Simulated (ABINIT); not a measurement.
## InP (F-43m): G0W0 with and without spin-orbit coupling

Is the spin-orbit change of the gap of InP (F-43m) the same in DFT and in GW?

Main program and level: ABINIT 10.8.3; PBE and many-body steps on it, plane waves.

The database entry behind the starting cell differs from later determinations by our own check (0.1 to 0.3 % short, probably kX units), so it need not match the best structure at ambient conditions.

### Step 1. The structure

It takes space group F-43m (No. 216, cubic). Conventional cell: a = 5.861 Å, b = 5.861 Å, c = 5.861 Å, α = 90.00°, β = 90.00°, γ = 90.00°. Nearest to In lie 4 P at 2.54 Å. P has 4 In at 2.54 Å nearest. Farther neighbours are not listed.

The cell and positions come from the Crystallography Open Database and are kept as given unless a step says otherwise.

### Step 2. Empty states on the mesh, 4×4×4 mesh, 118 bands

This step: ABINIT 10.8.3; DFT, PBE, plane waves, norm-conserving pseudopotentials.

The sums over transitions need many empty states on a uniform mesh; this step solves for them.

run.abi reads:

```
acell 3*1.0 Angstrom
rprim 
  0.000000000000 2.930500000000 2.930500000000
  2.930500000000 -0.000000000000 2.930500000000
  2.930500000000 2.930500000000 0.000000000000
ntypat 2
znucl 49 15
natom 2
typat 1 2
xred 
  0.000000000000 0.000000000000 0.000000000000
  0.250000000000 0.250000000000 0.250000000000
pp_dirpath "pseudos"
pseudos "In.upf, P.upf"
ecut 33
ngkpt 4 4 4
nshiftk 1
shiftk 0 0 0
kptopt 1
chksymbreak 0
irdden 1
istwfk *1
nband 118
prtvol 0
optdriver 6
gwr_task "HDIAGO"
paral_kgb 0
occopt 1
indata_prefix "in"
outdata_prefix "out"
tmpdata_prefix "tmp"
```

Command:

```sh
> OMP_NUM_THREADS=1 mpirun -n 4 abinit run.abi > log
```

Numbers of over 12 decimals in the logs are rounded to 6 here.

The program printed:

```text
.Version 10.8.3 of ABINIT. v10.8.2 released Aug 2026.

 Symmetries : space group F-4 3 m (#216); Bravais cF (face-center cubic)
[... echo of the input left out ...]
== DATASET  1 ==================================================================
-   mpi_nproc: 4, omp_nthreads: 1 (-1 if OMP is not activated)

--- !DatasetInfo
iteration_state: {dtset: 1, }
dimensions: {natom: 2, nkpt: 8, mband: 118, nsppol: 1, nspinor: 1, nspden: 1, mpw: 3119, }
cutoff_energies: {ecut:  33.0, pawecutdg:  -1.0, }
[...]
Direct band gap semiconductor
 Fundamental gap:     0.709 (eV)
   VBM:     4.964 (eV) at k: [ 0.0000E+00,  0.0000E+00,  0.0000E+00]
   CBM:     5.673 (eV) at k: [ 0.0000E+00,  0.0000E+00,  0.0000E+00]
 Direct gap:         0.709 (eV) at k: [ 0.0000E+00,  0.0000E+00,  0.0000E+00]

== END DATASET(S) ==============================================================
================================================================================

 -outvars: echo values of variables after computation  --------
           etotal      0.0000000000E+00
            nband         118
             nkpt           8
          spgroup         216
 [... the other variables as echoed above ...]

 Calculation completed.
```

The job ended after 35 s (4 MPI ranks of Intel Xeon 6975P-C (Granite Rapids), shared host; peak memory 2.3 GiB).

This step gave:

```
gap                                                           : 0.7091 eV
k of the valence top                                          : 0, 0, 0
k of the conduction bottom                                    : 0, 0, 0
least direct gap                                              : 0.7091 eV
k points computed                                             : 8
lowest point of the top converged band, above the valence top : 80.3306 eV
```

On this mesh the gap is 0.709 eV.

The density comes from a self-consistent run that is not shown.

### Step 3. Screening, 4×4×4 mesh, 110 bands, screening to 149.7 eV

The RPA dielectric matrix is built and inverted for each q.

This step: RPA screening on PBE, plane waves, norm-conserving pseudopotentials.

Edit run.abi of step 2 so:

```diff
@@ -20,10 +20,11 @@
 chksymbreak 0
-irdden 1
 istwfk *1
-nband 118
-prtvol 0
-optdriver 6
-gwr_task "HDIAGO"
-paral_kgb 0
 occopt 1
+irdwfk 1
+optdriver 3
+nband 110
+ecuteps 5.5
+inclvkb 0
+awtr 1
+symchi 1
 indata_prefix "in"
```

The program printed:

```text
.Version 10.8.3 of ABINIT. v10.8.2 released Aug 2026.

 Symmetries : space group F-4 3 m (#216); Bravais cF (face-center cubic)
[... echo of the input left out ...]
== DATASET  1 ==================================================================
-   mpi_nproc: 4, omp_nthreads: 1 (-1 if OMP is not activated)

--- !DatasetInfo
iteration_state: {dtset: 1, }
dimensions: {natom: 2, nkpt: 8, mband: 110, nsppol: 1, nspinor: 1, nspden: 1, mpw: 3119, }
cutoff_energies: {ecut:  33.0, pawecutdg:  -1.0, }
electrons: {nelect:   2.60000000E+01, charge:   0.00000000E+00, occopt:   1.00000000E+00, tsmear:   1.00000000E-02, }

 SCREENING: Calculation of the susceptibility and dielectric matrices

 Based on a program developped by R.W. Godby, V. Olevano, G. Onida, and L. Reining.
 Incorporated in ABINIT by V. Olevano, G.-M. Rignanese, and M. Torrent.
.Using double precision arithmetic ; gwpc =  8

[... cell and pseudopotentials left out ...]
--------------------------------------------------------------------------------

 ==== K-mesh for the wavefunctions ====
 Number of points in the irreducible wedge :     8
[... list of points left out ...]
 Together with 24 symmetry operations and time-reversal symmetry
 yields    64 points in the full Brillouin Zone.

 ==== Q-mesh for the screening function ====
 Number of points in the irreducible wedge :     8
[... list of points left out ...]
 Together with 24 symmetry operations and time-reversal symmetry
 yields    64 points in the full Brillouin Zone.

 setmesh: FFT mesh size selected  =    30x   30x   30
          total number of points  =        27000

 vcoul_init : cutoff-mode = AUXILIARY_FUNCTION
 q-points for optical limit:   1
     1)      0.000010    0.000020    0.000030

- screening: taking advantage of time-reversal symmetry
- Maximum band index for partially occupied states nbvw = 13
- Remaining bands to be divided among processors   nbcw = 97
- Number of bands treated by each node ~24

 Number of electrons calculated from density =   26.0000; Expected =   26.0000
 average of density, n =  0.076546
 r_s =    1.4610
 omega_plasma =   26.6880 [eV]

 calculating chi0 at frequencies [eV] :
  1    0.000000E+00    0.000000E+00
  2    0.000000E+00    2.668802E+01

--------------------------------------------------------------------------------
  q-point number  1        q = ( 0.000000, 0.000000, 0.000000) [r.l.u.]
--------------------------------------------------------------------------------
[... chi0 elements left out ...]
 For q-point:  0.000010 0.000020 0.000030
  dielectric constant =  47.6332
  dielectric constant without local fields =  50.3058

  Average fulfillment of the sum rule on Im[epsilon] for q-point    1 :     62.82  [%]
[... wings left out ...]
  q-point number  2        q = ( 0.250000, 0.000000, 0.000000) [r.l.u.]
--------------------------------------------------------------------------------
[... chi0 elements left out ...]
  Average fulfillment of the sum rule on Im[epsilon] for q-point    2 :     74.79  [%]

 [... 6 further q-points ...]
```

Run time: 24 s. Hardware: 4 MPI ranks; peak memory 0.87 GiB.

Numbers from this step:

```
ε∞ with local fields, on this mesh, along the program's q direction : 47.63
the same without local fields                                       : 50.31
plasma frequency                                                    : 26.69 eV
plane waves in the screening matrix                                 : 181
```

Local fields lower ε∞ by 5 %. On a Γ-centred mesh this coarse the value itself is usually too large, while a short band sum pulls it down.

### Step 4. Scalar-relativistic

The self-energy is evaluated for the states that the input lists, and the levels follow from it, in one-shot runs by the linearised quasiparticle equation.

This step: G0W0 on PBE, plane waves, norm-conserving pseudopotentials.

Edit run.abi of step 3 so:

```diff
@@ -23,8 +23,15 @@
 irdwfk 1
-optdriver 3
+optdriver 4
 nband 110
+gwcalctyp 0
+ecutsigx 33
+symsigma 1
+nkptgw 1
+kptgw 
+  0.0000000000 0.0000000000 0.0000000000
+bdgw 
+  11 17
 ecuteps 5.5
-inclvkb 0
-awtr 1
-symchi 1
+irdscr 1
+ppmodel 1
 indata_prefix "in"
```

The program printed:

```text
.Version 10.8.3 of ABINIT. v10.8.2 released Aug 2026.

 Symmetries : space group F-4 3 m (#216); Bravais cF (face-center cubic)
[... echo of the input left out ...]
== DATASET  1 ==================================================================
-   mpi_nproc: 4, omp_nthreads: 1 (-1 if OMP is not activated)

--- !DatasetInfo
iteration_state: {dtset: 1, }
dimensions: {natom: 2, nkpt: 8, mband: 110, nsppol: 1, nspinor: 1, nspden: 1, mpw: 3119, }
cutoff_energies: {ecut:  33.0, pawecutdg:  -1.0, }
electrons: {nelect:   2.60000000E+01, charge:   0.00000000E+00, occopt:   1.00000000E+00, tsmear:   1.00000000E-02, }

 SIGMA: Calculation of the GW corrections

 Based on a program developped by R.W. Godby, V. Olevano, G. Onida, and L. Reining.
 Incorporated in ABINIT by V. Olevano, G.-M. Rignanese, and M. Torrent.
.Using double precision arithmetic ; gwpc =  8

[... cell and pseudopotentials left out ...]
--------------------------------------------------------------------------------

 ==== K-mesh for the wavefunctions ====
 Number of points in the irreducible wedge :     8
[... list of points left out ...]
 Together with 24 symmetry operations and time-reversal symmetry
 yields    64 points in the full Brillouin Zone.

 ==== Q-mesh for screening function ====
 Number of points in the irreducible wedge :     8
[... list of points left out ...]
 Together with 24 symmetry operations and time-reversal symmetry
 yields    64 points in the full Brillouin Zone.

 vcoul_init : cutoff-mode = AUXILIARY_FUNCTION
 q-points for optical limit:   1
     1)      0.000010    0.000020    0.000030
 setmesh: FFT mesh size selected  =    45x   45x   45
          total number of points  =        91125

 Number of electrons calculated from density =   26.0000; Expected =   26.0000
 average of density, n =  0.076546
 r_s =    1.4610
 omega_plasma =   26.6880 [eV]

 === KS Band Gaps ===
  >>>> For spin  1
   Minimum direct gap =   0.7091 [eV], located at k-point      :   0.0000  0.0000  0.0000
   Fundamental gap    =   0.7091 [eV], Top of valence bands at :   0.0000  0.0000  0.0000
                                       Bottom of conduction at :   0.0000  0.0000  0.0000
 SIGMA fundamental parameters:
 PLASMON POLE MODEL  1
 number of plane-waves for SigmaX                 3119
 number of plane-waves for SigmaC and W            181
 number of plane-waves for wavefunctions          3119
 number of bands                                   110
 number of independent spin polarizations            1
 number of spinorial components                      1
 number of k-points in IBZ                           8
 number of q-points in IBZ                           8
 number of symmetry operations                      24
 number of k-points in BZ                           64
 number of q-points in BZ                           64
 number of frequencies for dSigma/dE                 9
 frequency step for dSigma/dE [eV]                0.25
 number of omega for Sigma on real axis              0
 max omega for Sigma on real axis  [eV]           0.00
 zcut for avoiding poles [eV]                     0.10

 EPSILON^-1 parameters (SCR file):
 dimension of the eps^-1 matrix on file            181
 dimension of the eps^-1 matrix used               181
 number of plane-waves for wavefunctions          3119
 number of bands                                   110
 number of q-points in IBZ                           8
 number of frequencies                               2
 number of real frequencies                          1
 number of imag frequencies                          1

 matrix elements of self-energy operator (all in [eV])

 Perturbative Calculation

--- !SelfEnergy_ee
iteration_state: {dtset: 1, }
kpoint     : [   0.000,    0.000,    0.000, ]
spin       : 1
KS_gap     :    0.709
QP_gap     :    1.369
Delta_QP_KS:    0.660
data: !SigmaeeData |
     Band     E0 <VxcDFT>   SigX SigC(E0)      Z dSigC/dE  Sig(E)    E-E0       E
       11   4.964 -12.923 -14.819   1.237   0.779  -0.284 -13.436  -0.513   4.451
       12   4.964 -12.923 -14.819   1.237   0.779  -0.284 -13.436  -0.513   4.451
       13   4.964 -12.923 -14.819   1.237   0.779  -0.284 -13.436  -0.513   4.451
       14   5.673 -11.725  -7.716  -3.824   0.794  -0.260 -11.578   0.147   5.820
       15   9.052 -10.790  -6.317  -4.213   0.797  -0.254 -10.583   0.207   9.259
       16   9.052 -10.790  -6.317  -4.213   0.797  -0.254 -10.583   0.207   9.259
       17   9.052 -10.790  -6.317  -4.213   0.797  -0.254 -10.583   0.207   9.259

== END DATASET(S) ==============================================================
================================================================================

 -outvars: echo values of variables after computation  --------
           etotal      0.0000000000E+00
            nband         110
             nkpt           8
          spgroup         216
 [... the other variables as echoed above ...]

 Calculation completed.
```

Run time: 4.8 s. Hardware: 4 MPI ranks; peak memory 0.6 GiB.

Numbers from this step:

```yaml
g0w0_gap_on_the_points_computed: 1.369 eV
starting_gap_on_the_mesh: 0.7091 eV
k_of_the_valence_top: 0, 0, 0
k_of_the_conduction_bottom: 0, 0, 0
z_at_the_valence_top: 0.779
z_at_the_conduction_bottom: 0.794
least_direct_g0w0_gap_on_the_computed_points: 1.369 eV
```

The gap on the mesh goes from 0.71 eV to 1.37 eV, a correction of +0.66 eV.

### Step 5. Empty states on the mesh, 4×4×4 mesh, 242 bands

This step: DFT, PBE with spin-orbit coupling, plane waves, norm-conserving pseudopotentials.

Edit run.abi of step 4 so:

```diff
@@ -15,2 +15,3 @@
 ecut 33
+nspinor 2
 ngkpt 4 4 4
@@ -20,18 +21,10 @@
 chksymbreak 0
+iscf -2
+irdden 1
 istwfk *1
-occopt 1
-irdwfk 1
-optdriver 4
-nband 110
-gwcalctyp 0
-ecutsigx 33
-symsigma 1
-nkptgw 1
-kptgw 
-  0.0000000000 0.0000000000 0.0000000000
-bdgw 
-  11 17
-ecuteps 5.5
-irdscr 1
-ppmodel 1
+nband 242
+nbdbuf 22
+tolwfr 1e-09
+nstep 60
+prtvol 0
 indata_prefix "in"
```

The program printed:

```text
.Version 10.8.3 of ABINIT. v10.8.2 released Aug 2026.

 Symmetries : space group F-4 3 m (#216); Bravais cF (face-center cubic)
[... echo of the input left out ...]
== DATASET  1 ==================================================================
-   mpi_nproc: 4, omp_nthreads: 1 (-1 if OMP is not activated)

--- !DatasetInfo
iteration_state: {dtset: 1, }
dimensions: {natom: 2, nkpt: 8, mband: 242, nsppol: 1, nspinor: 2, nspden: 1, mpw: 3119, }
cutoff_energies: {ecut:  33.0, pawecutdg:  -1.0, }
[...]
3.17028    3.17028    3.17062    3.17062    3.17062    3.17062    3.17179    3.17179
   3.17243    3.17243    3.17243    3.17243    3.23222    3.23222    3.24714    3.24714
   3.24714    3.24714
 prteigrs : prtvol=0 or 1, do not print more k-points.

== END DATASET(S) ==============================================================
================================================================================

 -outvars: echo values of variables after computation  --------
            nband         242
             nkpt           8
          spgroup         216
 [... the other variables as echoed above ...]

 Calculation completed.
```

Wall time 2.4 min (4 MPI ranks); peak memory 0.57 GiB; 9.6 min of CPU time.

Numbers from this step:

```
gap                                                           : 0.6816 eV
k of the valence top                                          : 0, 0, 0
k of the conduction bottom                                    : 0, 0, 0
least direct gap                                              : 0.6816 eV
k points computed                                             : 8
lowest point of the top converged band, above the valence top : 80.3207 eV
```

On this mesh the gap is 0.682 eV.

The density comes from a self-consistent run that is not shown, made with spin-orbit coupling and fully relativistic files.

### Step 6. Screening, 4×4×4 mesh, 220 bands, screening to 149.7 eV

This step: RPA screening on PBE with spin-orbit coupling, plane waves, norm-conserving pseudopotentials.

Edit run.abi of step 5 so:

```diff
@@ -21,10 +21,11 @@
 chksymbreak 0
-iscf -2
-irdden 1
 istwfk *1
-nband 242
-nbdbuf 22
-tolwfr 1e-09
-nstep 60
-prtvol 0
+occopt 1
+irdwfk 1
+optdriver 3
+nband 220
+ecuteps 5.5
+inclvkb 0
+awtr 1
+symchi 1
 indata_prefix "in"
```

The program printed:

```text
.Version 10.8.3 of ABINIT. v10.8.2 released Aug 2026.

 Symmetries : space group F-4 3 m (#216); Bravais cF (face-center cubic)
[... echo of the input left out ...]
== DATASET  1 ==================================================================
-   mpi_nproc: 4, omp_nthreads: 1 (-1 if OMP is not activated)

--- !DatasetInfo
iteration_state: {dtset: 1, }
dimensions: {natom: 2, nkpt: 8, mband: 220, nsppol: 1, nspinor: 2, nspden: 1, mpw: 3119, }
cutoff_energies: {ecut:  33.0, pawecutdg:  -1.0, }
electrons: {nelect:   2.60000000E+01, charge:   0.00000000E+00, occopt:   1.00000000E+00, tsmear:   1.00000000E-02, }

 SCREENING: Calculation of the susceptibility and dielectric matrices

 Based on a program developped by R.W. Godby, V. Olevano, G. Onida, and L. Reining.
 Incorporated in ABINIT by V. Olevano, G.-M. Rignanese, and M. Torrent.
.Using double precision arithmetic ; gwpc =  8

[... cell and pseudopotentials left out ...]
--------------------------------------------------------------------------------

 ==== K-mesh for the wavefunctions ====
 Number of points in the irreducible wedge :     8
[... list of points left out ...]
 Together with 24 symmetry operations and time-reversal symmetry
 yields    64 points in the full Brillouin Zone.

 ==== Q-mesh for the screening function ====
 Number of points in the irreducible wedge :     8
[... list of points left out ...]
 Together with 24 symmetry operations and time-reversal symmetry
 yields    64 points in the full Brillouin Zone.

 setmesh: FFT mesh size selected  =    30x   30x   30
          total number of points  =        27000

 vcoul_init : cutoff-mode = AUXILIARY_FUNCTION
 q-points for optical limit:   1
     1)      0.000010    0.000020    0.000030

- screening: taking advantage of time-reversal symmetry
- Maximum band index for partially occupied states nbvw = 26
- Remaining bands to be divided among processors   nbcw = 194
- Number of bands treated by each node ~48

 Number of electrons calculated from density =   26.0000; Expected =   26.0000
 average of density, n =  0.076546
 r_s =    1.4610
 omega_plasma =   26.6880 [eV]

 calculating chi0 at frequencies [eV] :
  1    0.000000E+00    0.000000E+00
  2    0.000000E+00    2.668802E+01

--------------------------------------------------------------------------------
  q-point number  1        q = ( 0.000000, 0.000000, 0.000000) [r.l.u.]
--------------------------------------------------------------------------------
[... chi0 elements left out ...]
 For q-point:  0.000010 0.000020 0.000030
  dielectric constant =  47.5783
  dielectric constant without local fields =  50.2367

  Average fulfillment of the sum rule on Im[epsilon] for q-point    1 :     62.86  [%]
[... wings left out ...]
  q-point number  2        q = ( 0.250000, 0.000000, 0.000000) [r.l.u.]
--------------------------------------------------------------------------------
[... chi0 elements left out ...]
  Average fulfillment of the sum rule on Im[epsilon] for q-point    2 :     75.23  [%]

 [... 6 further q-points ...]
```

Elapsed: 3.8 min, on 4 MPI ranks; peak memory 2.5 GiB.

Numbers from this step:

| Quantity | Value |
| --- | --- |
| ε∞ with local fields, on this mesh, along the program's q direction | 47.58 |
| the same without local fields | 50.24 |
| plasma frequency | 26.69 eV |
| plane waves in the screening matrix | 181 |

(Continued in part 2 of 2.)

[Paths, hosts, dates, memory and timing lines, banners, echoed tables and standing remarks are left out of the program output.]

[Logs are printed without paths, hosts, clocks, repeated set-up lines and the standing remarks that a program may print on its own settings, such as how far it seeks lower states.]

[Runs of the session that timed out or met a known fault of the program may be left out.]

[Hosts, paths, dates, database ids (printed as entryN), source tags and the programs' standing remarks are cut or masked in the printed files.]

[G0W0 gaps are taken among the corrected bands and points alone; a level outside them can change the order at an edge.]

[Where the unnamed code stands beside ABINIT at settings called matched, ABINIT's density can come from a denser mesh and the files from another edition; pairs whose starting gaps differed by over 0.03 eV were left out, so agreement reads better than it is.]
